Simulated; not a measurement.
# The substitutional impurity Cd_Ca in CaO (Fm-3m) at charge +1, part 2 of 2

Aim: the structure, spin and electronic states of Cd_Ca in CaO (Fm-3m) with charge +1. The model is a cell of 54 host atoms with 1 Ca taken out and 1 Cd put in.

Plane-wave PAW DFT, r2SCAN; relaxation and single points of a defect supercell at fixed charge in a uniform background.

So far: Starting point; Relaxing the atoms, r2SCAN.

## 2. Relaxing the atoms, r2SCAN (continued)

Level of this step: plane-wave PAW DFT, r2SCAN; relaxation of all atoms of a defect supercell at fixed charge in a uniform background; PAW set soft_1.

Step by step:

```
step  energy less that of the first step (eV)  largest force component (eV/Å)
   1                                   0.0000                          0.6842
   2                                   0.3311                          1.0077
   3                                  -0.5296                          0.0494
   4                                  -0.5269                          0.0594
   5                                  -0.5310                          0.0107
```

Relaxation steps 2, 4 were tried and not accepted.

The atoms that moved most (Å, from the sites as typed, ahead of the random displacement, the mean shift of all atoms taken out):

| atom | dx | dy | dz | length |
| --- | --- | --- | --- | --- |
| O34 | 0.015 | 0.002 | 0.001 | 0.015 |
| O44 | -0.015 | -0.001 | -0.001 | 0.015 |
| Ca15 | 0.001 | -0.006 | -0.010 | 0.012 |
| Ca45 | 0.004 | 0.000 | 0.010 | 0.011 |
| Ca33 | -0.001 | 0.006 | 0.009 | 0.011 |
| Ca35 | -0.005 | 0.000 | 0.009 | 0.011 |
| Ca39 | -0.004 | -0.001 | -0.010 | 0.010 |
| Ca21 | -0.006 | 0.008 | 0.001 | 0.010 |

The largest force component ends at 0.0107 eV/Å, within the tolerance of 0.02 eV/Å. The energy fell by 0.53 eV, counted from the randomly displaced start.

Neighbours of Cd51 at the end:

```
atom  distance (Å)
 O50         2.402
 O28         2.403
 O32         2.407
 O46         2.408
 O44         2.412
 O34         2.413
Ca15         3.380
Ca33         3.380
Ca45         3.380
Ca21         3.381
Ca49         3.381
 Ca9         3.381
Ca35         3.381
Ca13         3.382
Ca39         3.382
Ca47         3.382
```

## 3. Single point on the relaxed structure

The relaxed structure is kept and the sampling changed to a 2×2×2 shifted mesh. This run also reports how far each state near the gap is spread, and the spin density at the nuclei.

The sampling is now a 2×2×2 shifted mesh.

File qp1_M1.point/input.yaml:

```yaml
crystal:
  checkpoint: "../qp1_M1.relax.run"
  host: checkpoint
total_charge: 1
basis:
  ecutwfc: 500
  xc_grid: 2
hamiltonian:
  xc: r2scan
  pseudopotentials: { kind: paw, paw: { folder: soft_1 } }
kpoints:
  mp_grid: { grid: [2, 2, 2], shift: [0.5, 0.5, 0.5] }
magnetization:
  spin_polarized: true
  initial_magnetization: 1
  spin_locking: { lock_magnetization: hard }
scf:
  occupations: { method: fermi_dirac, width: 0.01 }
  max_iter: 60
output:
  forces: true
  eigenvalues: true
  charged_corrections:
    epsilon: 3.85
    static_epsilon: 16.67
    defect_position: [0.666667, 0.666667, 0.333333]
  eigenstates: { localisation: true }
  populations: true
  efg: {}
checkpoint:
  read: "../qp1_M1.relax.run"
  write: "../qp1_M1.point.run"
  compress: false
  write_wavefunctions: false
  write_every: 100000
```

On the command line:

```
$ dft run input.yaml --threads 4 --pin off --max-ram 15073MiB --backend cpu --events-out ev --progress --plain --runs-dir out
```

Numbers of over 12 decimals in the logs are rounded to 6 here.

Log:

```text
[...]
crystal.checkpoint: the structure is that of <dir>, a `relax` run, at its step 5: its result, under r2scan at a charge of 1 e; 54 atoms read, 0 with a starting moment; crystal.structure_sha256 for this input is
Cd: output.efg is read without spin–orbit coupling, which moves field gradients at and beside such atoms by some per cent and up to a factor of two; PAW files take it under magnetization.noncollinear and magnetization.spin_orbit
[...]
Crystal: 54 atoms, lattice volume = 744.345 Å³
Basis set: ecut = 500 eV, 18883 PW (Γ), exchange–correlation on 150×150×150 points (8 copies of the dense FFT grid, shifted against one another)
Bands: 275, of which v1, the nominal top of the filled ones, is band 221 counted from 1 (220 counted from 0)
Symmetry: 1 space group operations
[...]
k-points: 4 of 8 (time reversal used)
[...]
Stability of the state it starts from, as read at its close in the collinear treatment: not read, because the mixer in use, unlike msr1, does not test its closes by its own steps (another_mixer); its run was given moments
Starting moments: Σ|m| = 1 μB on 54 of 54 sites; this step starts from the density that it was given
[...]
SCF iter   1: F=—  HF=-71090.719292 eV  |F-HF|=—  |Δ(HF+E_count)|=         —  Δρ=2.87e-3 (↑3.79e-4 ↓2.87e-3)  dr2=5.37e-2  dr2_τ=7.18e-4  dr2_m=1.40e-2  M=1.000 μB ∫|m|=1.233 μB  β_m=1.20  ethr=1.18e-5  ⟨swp⟩=21.0  Hψ=25716  notcnv=0  defer=46
[...]
spin=Collinear: Kerker preconditioning applied to the charge; magnetization (m = ρ↑ − ρ↓) channel mixes plain (no charge-response kernel on spin).
SCF iter   2: F=—  HF=-71090.722598 eV  |F-HF|=—  |Δ(HF+E_count)|=   3.31e-3  Δρ=1.41e-3 (↑9.92e-4 ↓1.41e-3)  dr2=4.33e-2  dr2_τ=1.42e-4  dr2_m=5.26e-4  M=1.000 μB ∫|m|=1.230 μB  β_m=1.20  ethr=1.18e-5  ⟨swp⟩=3.5  Hψ=3567  notcnv=0  defer=205  κ⁻¹=1.0e0(r=1)
[...]
SCF iter  13: F=-71090.725314 eV  HF=-71090.725314 eV  |F-HF|=7.19e-9  |Δ(HF+E_count)|=   1.64e-8  Δρ=6.31e-7 (↑6.14e-7 ↓6.31e-7)  dr2=4.61e-9  dr2_τ=1.65e-10  dr2_m=3.31e-11  M=1.000 μB ∫|m|=1.223 μB  ethr=1.05e-11  ⟨swp⟩=3.0  Hψ=4640  notcnv=0
SCF 1 converged in 13 iterations: F = -71090.725314 eV  dr2 = 4.61e-9
[...]
this state was not tested for a lower state beside it, because the mixer in use, unlike msr1, does not test its closes by its own steps (another_mixer; see scf.mixing.algorithm and scf.lower_state_search)
SCF converged after 13 iterations
Magnetization: 1.0000 μB (221.0000 up, 220.0000 down)
Absolute magnetization: 1.2237 μB (∫|ρ↑−ρ↓|, with the PAW one-centre terms)
[...]
Per-site moments (μB) at R_I (Å): [(-0.000915254, 0.986979), (0.034328, 0.987627), (-0.00107376, 0.989277), [... 51 left out ...]
Free energy (F): -71090.725314 eV
[...]
Internal energy: -71090.719527 eV  (E = F + TS)
E sigma→0 (E₀):  -71090.722421 eV
Entropy (-TS):   -0.005788 eV (-0.107 meV/atom)
Fermi energy:    7.401137 (↑ 9.751899, ↓ 7.398024) eV
[...]
--- Forces (eV/Å), atoms counted from 1 ---
  atom   1  Ca     0.01868357     0.01689163    -0.00962994
  atom   2  O      0.00135895    -0.00931544     0.00570959
  [... 10 atoms left out ...]
  atom  13  Ca     0.00116810     0.00334531     0.03585825
  [... 1 atom left out ...]
  atom  15  Ca     0.00047831     0.01756364     0.04408930
  [... 12 atoms left out ...]
  atom  28  O      0.01787181     0.01531767     0.04037007
  [... 3 atoms left out ...]
  atom  32  O      0.02554605     0.04662471     0.01252789
  [... 1 atom left out ...]
  atom  34  O     -0.05671592    -0.02452858    -0.01502331
  [... 4 atoms left out ...]
  atom  39  Ca     0.00718207     0.00630642     0.04541063
  [... 4 atoms left out ...]
  atom  44  O      0.05327625     0.01996582     0.01576009
  [... 1 atom left out ...]
  atom  46  O     -0.02336583    -0.04563280    -0.01306764
  [... 3 atoms left out ...]
  atom  50  O     -0.01954893    -0.01527522    -0.04011095
  atom  51  Cd     0.00286593     0.00070521     0.00095632
  [... 3 atoms left out ...]
  max |Σ_I F_I| component: 4.49e-2 eV/Å
--- PAW observables at the nuclei: V_zz in 10²¹ V/m², potentials from the cell's mean, atoms counted from 1 ---
  [... 24 lines on atoms farther from the defect left out ...]
  atom  13  Ca V_zz =    -0.207270   η = 0.4052   by run symmetry: allowed
            electrostatic potential = -2216.874254 V   contact ρ = 41613.935193 e/Å³   contact ρ_s (e/Å³): all electrons -0.037511, valence -0.038551
  [... 2 lines on atoms farther from the defect left out ...]
  atom  15  Ca V_zz =    -0.194794   η = 0.3858   by run symmetry: allowed
[...]
atom  28  O  V_zz =    +4.832245   η = 0.0684   by run symmetry: allowed
[...]
atom  32  O  V_zz =    +4.581362   η = 0.0733   by run symmetry: allowed
[...]
atom  34  O  V_zz =    +4.395852   η = 0.0769   by run symmetry: allowed
[...]
atom  39  Ca V_zz =    -0.178504   η = 0.4549   by run symmetry: allowed
[...]
atom  44  O  V_zz =    +4.397325   η = 0.0768   by run symmetry: allowed
[...]
atom  46  O  V_zz =    +4.582666   η = 0.0731   by run symmetry: allowed
[...]
atom  50  O  V_zz =    +4.842003   η = 0.0687   by run symmetry: allowed
[...]
atom  51  Cd V_zz =    +0.089940   η = 0.6483   by run symmetry: allowed
[...]
--- Charged-cell corrections in eV (Makov–Payne, q = +1.000 e, ε = 3.850 of the electrons, 16.670 with the ions) ---
[...]
E_corr1          = +0.595995  (monopole, q²α_M/2εL)
  F Makov-Payne    = n/a  (the rows are of the electrons' constant alone; dft place-levels tells what screens the charge)
[...]
--- Band table (eV; the first three rows and the last of 8) ---
[...]
[... further k-points left out ...]
--- Löwdin populations: 54 sites ---
  site symbol       q [e]    m [muB]
     0     Ca      8.3305    -0.0016
     1      O      7.3459     0.0363
  [... 10 atoms left out ...]
    12     Ca      8.3354    -0.0016
  [... 1 atom left out ...]
    14     Ca      8.3353    -0.0017
  [... 12 atoms left out ...]
    27      O      7.3014     0.0684
  [... 3 atoms left out ...]
    31      O      7.3056     0.0609
  [... 1 atom left out ...]
    33      O      7.3086     0.0558
  [... 4 atoms left out ...]
    38     Ca      8.3353    -0.0017
  [... 4 atoms left out ...]
    43      O      7.3086     0.0557
  [... 1 atom left out ...]
    45      O      7.3056     0.0610
  [... 3 atoms left out ...]
    49      O      7.3010     0.0689
    50     Cd     18.5941     0.0049
  [... 3 atoms left out ...]
  spilling = 0.017274 (of n_electrons = 441.000000)
```

Run time: 4.9 min. Hardware: 4 threads of Arm Neoverse V1, shared host; peak memory 5.4 GiB; 18 min of CPU time.

The column dr2 measures how far the density is from self-consistency, as an energy; F and HF (Harris–Foulkes) agree once it is small.

Under r2SCAN at a 2×2×2 shifted mesh the largest force component on this structure is 0.06 eV/Å.

States next to the filling edge at the first k-point, on the run's own zero (eigenstates.tsv). The participation number counts the atoms that a state is spread over, of 54; bands count from 0.

```
spin  band  energy (eV)  occupation  participation  largest share on  share
down   213        7.168        1.00           21.3               O54   0.07
down   214        7.174        1.00           22.7               O16   0.07
down   215        7.175        1.00           22.9               O26   0.07
down   216        7.291        1.00           27.2                O8   0.05
down   217        7.317        1.00           11.3               O34   0.17
down   218        7.327        1.00           11.6               O50   0.18
down   219        7.476        0.00           29.8               O34   0.04
down   220        7.478        0.00           29.6               O50   0.05
down   221       12.299        0.00            9.7              Cd51   0.28
down   222       12.357        0.00           44.4               Ca5   0.03
down   223       12.359        0.00           45.1               Ca5   0.03
  up   215        7.104        1.00           23.8               O30   0.07
  up   216        7.168        1.00           11.0               O50   0.18
  up   217        7.176        1.00           10.8               O34   0.17
  up   218        7.261        1.00           26.6                O8   0.05
  up   219        7.383        1.00           28.7               O26   0.04
  up   220        7.384        1.00           28.9               O26   0.04
  up   221       12.252        0.00            9.0              Cd51   0.29
  up   222       12.358        0.00           44.4              Ca43   0.03
  up   223       12.359        0.00           44.6               Ca5   0.03
  up   224       12.362        0.00           44.4               Ca5   0.03
  up   225       12.825        0.00           42.9               Ca7   0.04
```

Löwdin populations of the atoms near the centre, and their excess over far atoms of the same element, which can also hold differences between inequivalent host sites (the log counts sites from 0):

| atom | distance from the centre (Å) | electrons | excess |
| --- | --- | --- | --- |
| Cd51 | 0.00 | 18.594 | - |
| O50 | 2.40 | 7.301 | -0.044 |
| O28 | 2.41 | 7.301 | -0.043 |
| O46 | 2.41 | 7.306 | -0.039 |
| O32 | 2.41 | 7.306 | -0.039 |
| O34 | 2.41 | 7.309 | -0.036 |
| O44 | 2.41 | 7.309 | -0.036 |
| Ca15 | 3.38 | 8.335 | 0.003 |

The largest moments in the atoms' spheres: O50 0.06, O28 0.06, O6 0.06, O46 0.06, O32 0.06, O34 0.05 μB.

Isotropic hyperfine couplings from the contact spin densities (Fermi contact term with core polarisation, no dipolar part), the largest:

```
atom  isotope  distance from the centre (Å)  contact spin density (e/Å³)  A (MHz)
Cd51    111Cd                          0.00                        -1.29    181.6
 O50      17O                          2.40                       0.0675     -6.1
 O28      17O                          2.41                       0.0670     -6.0
 O46      17O                          2.41                       0.0567     -5.1
 O32      17O                          2.41                       0.0567     -5.1
  O6      17O                          7.19                       0.0547     -4.9
 O34      17O                          2.41                       0.0496     -4.5
 O44      17O                          2.41                       0.0495     -4.4
 O14      17O                          5.36                       0.0320     -2.9
 O10      17O                          5.36                       0.0319     -2.9
```

From the caveats of place-levels on the r2SCAN run of this state at a 2×2×2 shifted mesh, each cut to its opening words:

- charge +1 (1 μB): it parts from the run at its places by a charge that spreads by about 3.2 Å along one vector (1.4 Å or more is wide), by its potential at epsilon 3.85, taken [...]
- charge +1 (1 μB): a band-filling correction moves a carrier to the host's band edge, which changes its energy by -0.186 eV
- charge +1 (1 μB): its alignment with the host at atomic sites is doubtful: the cell is too small to show whether the defect's potential has decayed: take a larger one
- charge +1 (1 μB): flagged: stability check not made

## 4. Results

| Item | Value |
| --- | --- |
| charge | +1 |
| total moment | 1.00 μB, locked in the input |
| energy gained in the first finished relaxation of this state as set up | 0.53 eV, from the randomly displaced start |
| largest displacement from the ideal sites | 0.02 Å |
| neighbours of Cd51 | O 2.40, O 2.40, O 2.41, O 2.41, O 2.41, O 2.41 Å |
| move of Cd51 off its site | 0.00 Å |
| states at the filling edge | filled in part |
| largest moment in an atom's sphere | 0.06 μB on O50; 2 others come within a tenth of that |

At charge +1 the cell relaxes by 0.53 eV from its start (a figure that depends in part on that start) in its first finished relaxation; after the last one (r2SCAN) atoms stand up to 0.02 Å from the ideal sites. place-levels (r2SCAN) holds charge +1 at 1 μB, and puts (+1/0) at 0.00 eV (with band filling) above the valence top, with a gap of 4.20 eV. The energy fell by 0.531 eV from the randomly displaced start; against the sites as typed, O34 ends farthest off, by 0.02 Å, once the mean shift is taken out. Against a neutral run at the same places, place-levels reads the difference in charge as wide (3.17 Å where it is widest against the cell, wide from 1.44 Å); the carrier so read can be that of either run. Under r2SCAN at a 2×2×2 shifted mesh, some levels at the filling edge are filled in part, under a smearing of 0.01 eV. Under r2SCAN at a 2×2×2 shifted mesh, the place-levels run that reads this state adds a band-filling term of -0.19 eV, which it does where it finds carriers beyond a band edge of the host. Under r2SCAN the spin or a carrier reads as spread out; as far as it is, those hyperfine couplings shrink as the cell grows and aren't those of a centre alone. What this leaves open: r2SCAN makes the gap too small and tends to spread out bound carriers; spin–orbit coupling, which can matter with heavy atoms, is left out.

[Logs are printed without paths, hosts, clocks, repeated set-up lines and the standing remarks that a program may print on its own settings, such as how far it seeks lower states.]

[Hosts, paths, dates, database ids (printed as entryN), source tags and the programs' standing remarks are cut or masked in the printed files.]

[A defect's name tells the site on which it was built; relaxed atoms can leave that site.]

[For some hosts the program warned that the k-mesh of the response run may be too coarse for force constants and the static dielectric constant; such warnings are not shown here.]
